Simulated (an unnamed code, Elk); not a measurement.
## WSO (model structure): what the settings do to the optical spectrum

Settings are changed, step by step, from a base run on WSO (model structure). The structure is a model built here, which may or may not match a known phase. The cell is first relaxed with the unnamed code.

Main program and level: Elk 11.2.3 (patched build); DFT, PBE, all-electron APW+lo, Dirac cores, scalar-relativistic bands, independent-particle optical response without local fields.

This is a report of a sequence of runs, with most program output left out.

## (1) Set-up

The cell holds 3 atoms: 1 W, 1 S and 1 O. Cell: a = 2.860 Å, b = 2.860 Å, c = 29.470 Å, α = 90.0°, β = 90.0°, γ = 60.0°. The S of the upper face replaced by O in a single layer of WS2. Vacuum lies along c. The height across the vacuum is the one that the program set for its solve, not the one typed.

## (2) Relaxation

The structure was built or cut out here, so it is relaxed before any spectrum is computed.

This step: DFT, PBE, plane-wave PAW, default files, scalar-relativistic, relaxation (unnamed code).

The input, input.yaml:

```yaml
crystal:
  lattice:
    - [2.8600274251, 0.0, 0.0]
    - [1.4300137125, 2.4768564056, 0.0]
    - [0.0, 0.0, 19.130357]
  atoms:
    - { symbol: W, position: [0.3333333333, 0.3333333333, 0.49911008] }
    - { symbol: S, position: [0.0, 0.0, 0.4259033] }
    - { symbol: O, position: [0.0, 0.0, 0.5740967] }
  periodic: [true, true, false]
kpoints:
  mp_grid: { grid: [9, 9, 1] }
scf:
  occupations: { method: fermi_dirac, width: 0.05 }
hamiltonian:
  xc: pbe
output:
  forces: true
  stress: true
relax:
  f_tol: 0.02
  max_steps: 50
  cell: {}
```

On the command line:

```
$ dft run input.yaml --threads 4 --pin off --max-ram 8192MiB --backend cpu --events-out ev --progress --plain --runs-dir out
```

The job ended after 10 s (4 threads of Arm Neoverse V2, shared host; peak memory 0.47 GiB; 36 s of CPU time).

With the open boundary the program solves in a cell lengthened to 29.5 Å along the normal; volumes below are of that cell.

The steps of the relaxation:

```csv
step,energy less that of the first step (eV),largest force component (eV/Å),volume (Å³)
1,0.0000,12.3849,208.76
2,-1.8044,1.5551,229.69
3,-1.8596,0.0270,229.82
4,-1.8596,0.0009,229.98
5*,-1.8744,0.0032,229.98
6,-1.8744,0.0125,230.41
7,-1.8744,0.0068,230.53
8*,-1.8746,0.0068,230.53
```

Relaxation steps marked * repeat the geometry before them on a plane-wave basis chosen anew for their cell, so energy and pressure can jump there.

Forces are held to the 6 operations that the run works with; a distortion that breaks them can't arise in this run.

```csv
cell as run,before,after,change
a (Å),2.860,3.005,+5.1 %
b (Å),2.860,3.005,+5.1 %
```

The atoms that moved most (Å, along periodic axes as changes of fractional coordinates times the final cell, across vacuum about the mean position):

```csv
atom,dx,dy,dz,length
W1,0.000,0.000,0.168,0.168
O3,0.000,0.000,-0.101,0.101
S2,0.000,0.000,-0.067,0.067
```

Final coordinates:

```xyz
3
Lattice="3.0054 0.0000 0.0000 1.5027 2.6028 0.0000 0.0000 0.0000 29.4700" Properties=species:S:1:pos:R:3
W     1.5027    0.8676    9.7160
S     0.0000    0.0000    8.0809
O     0.0000    0.0000   10.8817
```

The relaxation ends with a largest force component of 0.0068 eV/Å.

## (3) Ground state

The self-consistent density comes first; it also tells whether there is a gap, which decides the occupations and the need for a Drude term.

This step: DFT, PBE, all-electron APW+lo, Dirac cores, scalar-relativistic bands, ground state (Elk 11.2.3 (patched build)).

The cell differs from the one that the last finished run ended in (c 29.470 → 19.130 Å).

The input, elk.in:

```
tasks
  0
  120

xctype
  20

nempty
  30

lorbcnd
  .true.

rgkmax
  7.0

swidth
  0.0018375

maxscl
  100

epsengy
  1e-05

sppath
  './'

avec
  5.679421508912 0.000000000000 0.000000000000
  2.839710754456 4.918523305518 0.000000000000
  0.000000000000 0.000000000000 36.151135396317

atoms
  3
  'W.in'
  1
  0.333333333333 0.333333333333 0.512267412200   0.000 0.000 0.000
  'S.in'
  1
  1.000000000000 0.000000000000 0.426797717400   0.000 0.000 0.000
  'O.in'
  1
  1.000000000000 0.000000000000 0.573202282600   0.000 0.000 0.000

ngridk
  21 21 1
```

On the command line:

```
$ OMP_NUM_THREADS=4 elk
```

Read-outs, printed or worked out from the files:

| Property | Result |
| --- | --- |
| total energy | -16641 Ha |
| Fermi energy | -0.6915 eV |
| DOS at the Fermi level | 1.50e-7 states/eV/cell |
| gap on the k-mesh | 1.547 eV |
| direct gap on the mesh | 2.335 eV |

There is a gap, 1.55 eV on this mesh (points off the mesh can give less), so no carriers' term is needed.

## (4) Independent particles

The spectrum is a sum over vertical transitions between filled and empty bands at the fixed density, so many empty bands are needed.

This step: DFT, PBE, all-electron APW+lo, Dirac cores, scalar-relativistic bands, independent-particle optical response without local fields (Elk 11.2.3 (patched build)).

Edit elk.in of step 3 so:

```diff
@@ -1,4 +1,7 @@
 tasks
-  0
-  120
+  121
+
+optcomp
+  1 1
+  3 3
 
@@ -17,9 +20,7 @@
 swidth
-  0.0018375
+  0.0073499
 
-maxscl
-  100
-
-epsengy
-  1e-05
+wplot
+  400 100 0
+  0.0 0.55124
```

On the command line:

```
$ OMP_NUM_THREADS=4 elk
```

This step gave:

```
static polarisability along x : 5.425 Å
strongest absorbance peak     : 4.986 eV
peak absorbance               : 19.94 %
```

Values under the direct gap are tails of Lorentzian lines. Absorbance of the free sheet, E ∥ x against photon energy; read off at these points:

photon energy (eV), absorbance of the free sheet, E ∥ x (%) and a bar:
```
     0.00        0.0 
     0.50        0.0 
     1.00        0.1 
     1.50        0.4 #
     2.00        1.4 ##
     2.50        7.6 ###########
     3.00       11.5 #################
     3.30       12.6 ###################
     3.50       11.6 #################
     4.00       10.4 ################
     4.50       13.5 ####################
     5.00       19.9 ##############################
     5.50       14.9 ######################
     6.00       14.7 ######################
     6.50       12.3 ###################
     7.00       11.3 #################
     7.50       12.9 ###################
     8.00       12.5 ###################
     8.50       14.4 ######################
     9.00       12.9 ###################
     9.50       10.0 ###############
    10.00        9.6 ###############
    10.50        9.6 ##############
    11.00        8.4 #############
    11.50        9.3 ##############
    12.00        9.3 ##############
    12.50        9.2 ##############
    13.00        5.8 #########
    13.50        6.0 #########
    14.00        6.9 ##########
    14.50        6.0 #########
```

## (5) RPA with local fields

Local fields let the induced charge screen the field inside the cell, which as a rule lowers ε, most along directions where the density is uneven.

This step: DFT, PBE, all-electron APW+lo, Dirac cores, scalar-relativistic bands, RPA, optical limit (Elk 11.2.3 (patched build)).

Edit elk.in of step 4 so:

```diff
@@ -1,3 +1,9 @@
 tasks
-  121
+  320
+
+fxctype
+  1
+
+gmaxrf
+  2.2
```

On the command line:

```
$ OMP_NUM_THREADS=4 elk
```

The run was cut off at its time limit.

## (6) Loss at finite momentum

At finite momentum transfer the loss function −Im 1/ε shows plasmons and single-particle transitions.

This step: DFT, PBE, all-electron APW+lo, Dirac cores, scalar-relativistic bands, RPA, finite momentum transfer (Elk 11.2.3 (patched build)).

Edit elk.in of step 5 so:

```diff
@@ -9,5 +9,4 @@
 
-optcomp
-  1 1
-  3 3
+vecql
+  0.238095238095 0.000000000000 0.000000000000
 
@@ -30,3 +29,3 @@
   400 100 0
-  0.0 0.55124
+  0.0 1.10248
```

On the command line:

```
$ OMP_NUM_THREADS=4 elk
```

The run was cut off at its time limit.

## (7) Summary of results

```
static polarisability along x : 5.43 Å
strongest absorbance peak     : 4.99 eV
peak absorbance               : 19.9 %
```

In the base run the highest peak of the absorbance is 19.9 % of normally incident light, at 4.99 eV (E ∥ x, up to 15 eV). Excitons and phonon-assisted transitions are missing, and so are local fields; PBE gaps are as a rule too small, which pulls the onset down and the polarisability up. Spin-orbit coupling is left out although heavy atoms are present. The sum runs over mesh points, so small or evenly spaced maxima can still be ripples of the mesh. In the base run the cell is 19.1 Å high, and the in-plane polarisability is (ε − 1) times that height over 4π; a run in another cell uses its own height. Besides steps told in other documents, this task had 3 steps that ran out of time; those not told in a step above aren't shown.

[Machine, clock and banner lines and Python warnings are left out of the logs.]

[Logs are printed without paths, hosts, clocks, repeated set-up lines and the standing remarks that a program may print on its own settings, such as how far it seeks lower states.]

[Hosts, paths, dates, database ids (printed as entryN), source tags and the programs' standing remarks are cut or masked in the printed files.]
